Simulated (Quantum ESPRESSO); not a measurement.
# Trilayer MgCl2: surface electronic structure

Aim: the bands that angle-resolved photoemission would see on trilayer MgCl2, and the vacuum level.

Method: DFT, PBEsol, plane waves, ultrasoft GBRV pseudopotentials, scalar-relativistic, in Quantum ESPRESSO 7.5.

### Step 1. The structure

The cell holds 9 atoms: 6 Cl and 3 Mg. Cell: a = 3.933 Å, b = 3.933 Å, c = 28.991 Å, α = 90.0°, β = 90.0°, γ = 90.0°. It derives from MgCl2. How the cell was made: sheets cut from a layered crystal; 3 sheets. Regions: L1, 1 atom (1 Cl); L2, 1 atom (1 Mg); L3, 1 atom (1 Cl); mid, 1 atom (1 Mg); rest, 5 atoms (4 Cl and 1 Mg). Vacuum lies along c.

As a file:

```cif
data_structure
_symmetry_space_group_name_H-M 'P 1'
_symmetry_Int_Tables_number 1
_cell_length_a 3.9335
_cell_length_b 3.9335
_cell_length_c 28.9906
_cell_angle_alpha 90.000
_cell_angle_beta 90.000
_cell_angle_gamma 90.000
_cell_volume 448.55
loop_
_atom_site_label
_atom_site_type_symbol
_atom_site_fract_x
_atom_site_fract_y
_atom_site_fract_z
_atom_site_occupancy
Cl1 Cl 0.00000 0.50000 0.74130 1
Mg2 Mg 0.50000 0.50000 0.69539 1
Cl3 Cl 0.50000 0.00000 0.64947 1
Cl4 Cl 0.00000 0.50000 0.54591 1
Mg5 Mg 0.50000 0.50000 0.50000 1
Cl6 Cl 0.50000 0.00000 0.45409 1
Cl7 Cl 0.00000 0.50000 0.35053 1
Mg8 Mg 0.50000 0.50000 0.30461 1
Cl9 Cl 0.50000 0.00000 0.25870 1
```

### Step 2. Relaxing the atoms

The cut or typed positions aren't at rest, and spectra shift with geometry, so the relaxation comes first. A dispersion term is on, which sets the spacing of the sheets.

Input file relax.in:

```
&control
  calculation = 'relax'
  prefix = 'pes'
  outdir = './tmp'
  pseudo_dir = './pp'
  tprnfor = .true.
  nstep = 45
  forc_conv_thr = 0.00117
/
&system
  ibrav = 0
  nat = 9
  ntyp = 2
  ecutwfc = 40.0
  ecutrho = 200.0
  occupations = 'smearing'
  nbnd = 45
  smearing = 'fd'
  degauss = 0.00147
  vdw_corr = 'dft-d3'
  dftd3_version = 4
/
&electrons
  conv_thr = 5.4e-08
  mixing_beta = 0.3
  electron_maxstep = 120
  mixing_mode = 'local-TF'
/
&ions
/
ATOMIC_SPECIES
Cl 35.4500 cl_pbesol_v1.4.uspp.F.UPF
Mg 24.3050 mg_pbesol_v1.4.uspp.F.UPF
CELL_PARAMETERS angstrom
 3.933483000 0.000000000 0.000000000
 0.000000000 3.933483000 0.000000000
 0.000000000 0.000000000 28.990612905
ATOMIC_POSITIONS crystal
Cl 0.000000000 0.500000000 0.741295570
Mg 0.500000000 0.500000000 0.695385141
Cl 0.500000000 0.000000000 0.649474713
Cl 0.000000000 0.500000000 0.545910428
Mg 0.500000000 0.500000000 0.500000000
Cl 0.500000000 0.000000000 0.454089572
Cl 0.000000000 0.500000000 0.350525287
Mg 0.500000000 0.500000000 0.304614859
Cl 0.500000000 0.000000000 0.258704430
K_POINTS automatic
6 6 1 0 0 0
```

The run is started by

```
OMP_NUM_THREADS=1 mpirun -n 4 pw.x -nk 4 -in relax.in > relax.out
```

What it wrote:

```text
Program PWSCF v.7.5 starts

     This program is part of the open-source Quantum ESPRESSO suite
     for quantum simulation of materials; please cite
         "P. Giannozzi et al., J. Phys.:Condens. Matter 21 395502 (2009);
         "P. Giannozzi et al., J. Phys.:Condens. Matter 29 465901 (2017);
         "P. Giannozzi et al., J. Chem. Phys. 152 154105 (2020);
          URL
     in publications or presentations arising from this work. More details at

     Parallel version (MPI & OpenMP), running on       4 processor cores
     Number of MPI processes:                 4
     Threads/MPI process:                     1

     MPI processes distributed on     1 nodes
     39023 MiB available memory on the printing compute node when the environment starts

     Current dimensions of program PWSCF are:
     Max number of different atomic species (ntypx) = 10
     Max number of k-points (npk) =  40000
     Max angular momentum in pseudopotentials (lmaxx) =  4
     Message from routine setup:
     using ibrav=0 with symmetry is DISCOURAGED, use correct ibrav instead

     K-points division:     npool     =       4
     Subspace diagonalization in iterative solution of the eigenvalue problem:
     a serial algorithm will be used

     G-vector sticks info
     --------------------
     sticks:   dense  smooth     PW     G-vecs:    dense   smooth      PW
     Sum         877     697    213               144675   103325   16997

     Using Slab Decomposition

     bravais-lattice index     =            0
     lattice parameter (alat)  =       7.4332  a.u.
     unit-cell volume          =    3026.9730 (a.u.)^3
     number of atoms/cell      =            9
     number of atomic types    =            2
     number of electrons       =        72.00
     number of Kohn-Sham states=           45
     kinetic-energy cutoff     =      40.0000  Ry
     charge density cutoff     =     200.0000  Ry
     scf convergence threshold =      5.4E-08
     mixing beta               =       0.3000
     number of iterations used =            8  local-TF  mixing
     energy convergence thresh.=      1.0E-04
     force convergence thresh. =      1.2E-03
     Exchange-correlation= SLA  PW   PSX  PSC
                           (   1   4  10   8   0   0   0)
     nstep                     =           45

     celldm(1)=   7.433206  celldm(2)=   0.000000  celldm(3)=   0.000000
     celldm(4)=   0.000000  celldm(5)=   0.000000  celldm(6)=   0.000000

     crystal axes: (cart. coord. in units of alat)
               a(1) = (   1.000000   0.000000   0.000000 )
               a(2) = (   0.000000   1.000000   0.000000 )
               a(3) = (   0.000000   0.000000   7.370214 )

     reciprocal axes: (cart. coord. in units 2 pi/alat)
               b(1) = (  1.000000  0.000000  0.000000 )
               b(2) = (  0.000000  1.000000  0.000000 )
               b(3) = (  0.000000  0.000000  0.135681 )

     PseudoPot. # 1 for Cl read from file:
     ./pp/cl_pbesol_v1.4.uspp.F.UPF
     Pseudo is Ultrasoft + core correction, Zval =  7.0
     Generated by new atomic code, or converted to UPF format
     Using radial grid of  909 points,  6 beta functions with:
                l(1) =   0
                l(2) =   0
                l(3) =   1
                l(4) =   1
                l(5) =   2
                l(6) =   2
     Q(r) pseudized with  8 coefficients,  rinner =    1.300   1.300   1.300
                                                       1.300   1.300

     PseudoPot. # 2 for Mg read from file:
     ./pp/mg_pbesol_v1.4.uspp.F.UPF
     Pseudo is Ultrasoft, Zval = 10.0
     Generated by new atomic code, or converted to UPF format
     Using radial grid of  821 points,  7 beta functions with:
                l(1) =   0
                l(2) =   0
                l(3) =   0
                l(4) =   1
                l(5) =   1
                l(6) =   2
                l(7) =   2
     Q(r) pseudized with  8 coefficients,  rinner =    1.200   1.200   1.200
                                                       1.200   1.200

     atomic species   valence    mass     pseudopotential
     Cl                7.00    35.45000     Cl( 1.00)
     Mg               10.00    24.30500     Mg( 1.00)

      8 Sym. Ops. (no inversion) found

   Cartesian axes

     site n.     atom                  positions (alat units)
         1        Cl     tau(   1) = (   0.0000000   0.5000000   5.4635073  )
         2        Mg     tau(   2) = (   0.5000000   0.5000000   5.1251376  )
         3        Cl     tau(   3) = (   0.5000000   0.0000000   4.7867679  )
         4        Cl     tau(   4) = (   0.0000000   0.5000000   4.0234769  )
         5        Mg     tau(   5) = (   0.5000000   0.5000000   3.6851072  )
         6        Cl     tau(   6) = (   0.5000000   0.0000000   3.3467375  )
         7        Cl     tau(   7) = (   0.0000000   0.5000000   2.5834465  )
         8        Mg     tau(   8) = (   0.5000000   0.5000000   2.2450768  )
         9        Cl     tau(   9) = (   0.5000000   0.0000000   1.9067071  )

     --------------------------------------------
     DFT-D3 Dispersion Correction (3-body terms):
     --------------------------------------------
       Reference C6 values for interpolation:

         atom   Coordination number   C6
         Mg         0.000          1366.75
         Mg         0.963           902.54
         Mg         1.950           351.12
         Cl         0.000           184.69
         Cl         0.997           180.80

       Values used:

         atom   Coordination number  R0_AB[au]  C6      C8
         Cl         2.035            2.933    180.80   7543.50
         Mg         4.308            3.292    351.12  31436.69
         Cl         2.055            2.933    180.80   7543.50
         Cl         2.056            2.933    180.80   7543.50
         Mg         4.318            3.292    351.12  31436.69
         Cl         2.056            2.933    180.80   7543.50
         Cl         2.055            2.933    180.80   7543.50
         Mg         4.308            3.292    351.12  31436.69
         Cl         2.035            2.933    180.80   7543.50

         Molecular C6 ( Ry / a.u.^6 ) =     18176.08

     number of k points=    10  Fermi-Dirac smearing, width (Ry)=  0.0015
                       cart. coord. in units 2pi/alat
        k(    1) = (   0.0000000   0.0000000   0.0000000), wk =   0.0555556
        k(    2) = (   0.0000000   0.1666667   0.0000000), wk =   0.2222222
        k(    3) = (   0.0000000   0.3333333   0.0000000), wk =   0.2222222
[...]
per-process dynamical memory:   154.4 Mb

     Self-consistent Calculation

[...]
c_bands:  1 eigenvalues not converged
[...]
c_bands:  1 eigenvalues not converged
[...]
c_bands:  1 eigenvalues not converged
[...]
End of self-consistent calculation

          k = 0.0000 0.0000 0.0000 ( 13063 PWs)   bands (ev):

[...]
k = 0.0000 0.1667 0.0000 ( 13005 PWs)   bands (ev):

[...]
k = 0.0000 0.3333 0.0000 ( 12925 PWs)   bands (ev):

[...]
4.4296   4.6237   5.0973   5.2083   5.4500

          k = 0.0000-0.5000 0.0000 ( 12894 PWs)   bands (ev):

[...]
4.9569   5.0190   5.1856   5.3956   5.7128

          k = 0.1667 0.1667 0.0000 ( 12963 PWs)   bands (ev):

[...]
3.8454   3.8660   4.6587   4.8214   5.4104

          k = 0.1667 0.3333 0.0000 ( 12947 PWs)   bands (ev):

[...]
4.5141   4.7874   5.0794   5.2016   5.2341

          k = 0.1667-0.5000 0.0000 ( 12888 PWs)   bands (ev):

[...]
4.5974   4.6978   4.8757   4.9452   5.1243

          k = 0.3333 0.3333 0.0000 ( 12902 PWs)   bands (ev):

[...]
4.4151   4.5486   5.0702   5.1310   5.1456

          k = 0.3333-0.5000 0.0000 ( 12864 PWs)   bands (ev):

[...]
-16.0882 -16.0853  -6.4032  -6.3674  -6.2805  -5.4136  -5.2901  -5.1336
    -4.9775  -4.9547  -4.9145  -4.4250  -4.4228  -4.3890  -4.3780  -4.3629
    -4.3172  -3.8843  -3.8072  -3.7114   3.5403   3.5930   3.8351   3.9030
     4.2408   4.3181   4.8821   5.0495   5.1029

          k =-0.5000-0.5000 0.0000 ( 12860 PWs)   bands (ev):

   -76.5077 -76.5077 -76.4766 -43.4915 -43.4915 -43.4648 -43.4648 -43.4645
   -43.4645 -43.4591 -43.4334 -43.4334 -16.1606 -16.1606 -16.0660 -16.0660
   -16.0633 -16.0633  -6.5365  -6.4734  -6.3405  -5.4435  -5.3045  -5.1414
    -4.9699  -4.8949  -4.7462  -4.5100  -4.5100  -4.4667  -4.4667  -4.4012
    -4.4012  -4.0803  -3.9185  -3.7435   3.2126   3.2126   3.5623   3.5623
     4.0070   4.0070   4.6398   4.9775   5.3796

     the Fermi energy is     0.7490 ev

!    total energy              =    -575.80514585 Ry
[...]
smearing contrib. (-TS)   =       0.00000000 Ry
     internal energy E=F+TS    =    -575.80514585 Ry

     The total energy is F=E-TS. E is the sum of the following terms:
     one-electron contribution =   -2720.82920583 Ry
     hartree contribution      =    1357.66452790 Ry
     xc contribution           =    -106.18587693 Ry
     ewald contribution        =     893.62749157 Ry
     DFT-D3 Dispersion         =      -0.08208256 Ry

     convergence has been achieved in  18 iterations

[...]
Forces acting on atoms (cartesian axes, Ry/au):

[...]
atom    2 type  2   force =     0.00000000    0.00000000   -0.00775509
     atom    3 type  1   force =     0.00000000    0.00000000   -0.00317841
     atom    4 type  1   force =     0.00000000    0.00000000    0.00429458
     atom    5 type  2   force =     0.00000000    0.00000000    0.00000000
     atom    6 type  1   force =     0.00000000    0.00000000   -0.00429458
     atom    7 type  1   force =     0.00000000    0.00000000    0.00317841
     atom    8 type  2   force =     0.00000000    0.00000000    0.00775509
     atom    9 type  1   force =     0.00000000    0.00000000   -0.00792000

     Total force =     0.017402     Total SCF correction =     0.000078
     Energy error            =      7.2E-04 Ry
     Gradient error          =      7.9E-03 Ry/Bohr

     number of scf cycles    =  18
     number of bfgs steps    =  17

     energy             old  =    -575.8044291770 Ry
     energy             new  =    -575.8051458507 Ry

     CASE: energy            _new < energy            _old

     new trust radius        =       0.3032882245 bohr
     new conv_thr            =       0.0000000037 Ry

ATOMIC_POSITIONS (crystal)
[...]
Mg               0.5000000000        0.5000000000        0.6805463421
Cl               0.5000000000        0.0000000000        0.6360676655
Cl               0.0000000000        0.5000000000        0.5440790320
Mg               0.5000000000        0.5000000000        0.5000000000
Cl               0.5000000000        0.0000000000        0.4559209680
Cl               0.0000000000        0.5000000000        0.3639323345
Mg               0.5000000000        0.5000000000        0.3194536579
Cl               0.5000000000        0.0000000000        0.2763963170

     XML data file
     NEW-OLD atomic charge density approx. for the potential

[...]
per-process dynamical memory:   154.4 Mb

     Self-consistent Calculation

[...]
c_bands:  1 eigenvalues not converged
     c_bands:  3 eigenvalues not converged
[...]
total energy              =    -575.80527918 Ry
     estimated scf accuracy    <       0.00984448 Ry

     iteration #  3     ecut=    40.00 Ry     beta= 0.30
     Davidson diagonalization with overlap
     ethr =  1.37E-05,  avg # of iterations =  4.3

     negative rho (up, down):  9.203E-02 0.000E+00

     total cpu time spent up to now is     1399.6 secs

     total energy              =    -575.80635703 Ry
     estimated scf accuracy    <       0.00127885 Ry

     iteration #  4     ecut=    40.00 Ry     beta= 0.30
     Davidson diagonalization with overlap
     ethr =  1.78E-06,  avg # of iterations =  6.2

     negative rho (up, down):  9.229E-02 0.000E+00

     total cpu time spent up to now is     1404.4 secs

     total energy              =    -575.80616074 Ry
     estimated scf accuracy    <       0.00097365 Ry

     iteration #  5     ecut=    40.00 Ry     beta= 0.30
     Davidson diagonalization with overlap
     ethr =  1.35E-06,  avg # of iterations =  7.8

     negative rho (up, down):  9.222E-02 0.000E+00

     total cpu time spent up to now is     1409.6 secs

     total energy              =    -575.80617185 Ry
     estimated scf accuracy    <       0.00077084 Ry

     iteration #  6     ecut=    40.00 Ry     beta= 0.30
     Davidson diagonalization with overlap
     ethr =  1.07E-06,  avg # of iterations =  1.0

     negative rho (up, down):  9.185E-02 0.000E+00

     total cpu time spent up to now is     1413.6 secs

     total energy              =    -575.80597336 Ry
     estimated scf accuracy    <       0.00063473 Ry

     iteration #  7     ecut=    40.00 Ry     beta= 0.30
     Davidson diagonalization with overlap
     ethr =  8.82E-07,  avg # of iterations =  7.6

     negative rho (up, down):  9.178E-02 0.000E+00

     total cpu time spent up to now is     1419.1 secs

     total energy              =    -575.80607116 Ry
     estimated scf accuracy    <       0.00020315 Ry

     iteration #  8     ecut=    40.00 Ry     beta= 0.30
     Davidson diagonalization with overlap
     ethr =  2.82E-07,  avg # of iterations =  2.3

     negative rho (up, down):  9.277E-02 0.000E+00

     total cpu time spent up to now is     1423.6 secs

     total energy              =    -575.80604159 Ry
     estimated scf accuracy    <       0.00015798 Ry

     iteration #  9     ecut=    40.00 Ry     beta= 0.30
     Davidson diagonalization with overlap
     c_bands:  1 eigenvalues not converged
     ethr =  2.19E-07,  avg # of iterations =  8.2

     negative rho (up, down):  9.258E-02 0.000E+00

     total cpu time spent up to now is     1429.5 secs

     total energy              =    -575.80605652 Ry
     estimated scf accuracy    <       0.00024984 Ry

     iteration # 10     ecut=    40.00 Ry     beta= 0.30
     Davidson diagonalization with overlap
     ethr =  2.19E-07,  avg # of iterations =  4.4

     negative rho (up, down):  9.250E-02 0.000E+00

     total cpu time spent up to now is     1434.5 secs

     total energy
```

Elapsed: 32 min, on 4 MPI ranks of Arm Neoverse V1, shared host; 2.1 h of CPU time.

Relaxation path (22 of 24):

```
step  energy less that of the first step (eV)  largest force (eV/Å)
   1                                   0.0000                0.1430
   2                                  -0.0017                0.1324
   3                                  -0.0034                0.1204
   4                                  -0.0054                0.1027
   5                                  -0.0076                0.0759
   6                                  -0.0093                0.0366
   8                                  -0.0097                0.0450
   9                                  -0.0100                0.0477
  10                                  -0.0104                0.0504
  11                                  -0.0110                0.0528
  12                                  -0.0120                0.0556
  13                                  -0.0136                0.0585
  14                                  -0.0159                0.0713
  15                                  -0.0195                0.0920
  16                                  -0.0245                0.1160
  17                                  -0.0318                0.1534
  19                                  -0.0538                0.2763
  20                                  -0.0648                0.3581
  21                                  -0.0709                0.3346
  22                                  -0.0894                0.1880
  23                                  -0.0971                0.0203
  24                                  -0.0972                0.0164
```

The atoms that moved most (Å):

```
atom     dx     dy      dz  length
 Cl1  0.000  0.000  -0.806   0.806
 Cl9  0.000  0.000   0.806   0.806
 Mg2  0.000  0.000  -0.776   0.776
 Mg8  0.000  0.000   0.776   0.776
 Cl3  0.000  0.000  -0.733   0.733
 Cl7  0.000  0.000   0.733   0.733
 Cl6  0.000  0.000   0.040   0.040
 Cl4  0.000  0.000  -0.040   0.040
```

Numbers from this step:

```
free energy       : -7834.2838 eV
Fermi energy      : 0.7020 eV
gap on the k-mesh : 4.939 eV
```

The relaxation ends 11 meV an atom lower, with a largest force of 0.016 eV/Å.

[end of part 1 of 5]

[Logs are printed without paths, hosts, clocks, repeated set-up lines and the standing remarks that a program may print on its own settings, such as how far it seeks lower states.]

[Hosts, paths, dates, database ids (printed as entryN), source tags and the programs' standing remarks are cut or masked in the printed files.]

[Maps of the electrostatic potential energy from the unnamed code leave out the sawtooth potential of an applied field or a dipole correction, so their vacuum need not be flat; work functions include it.]
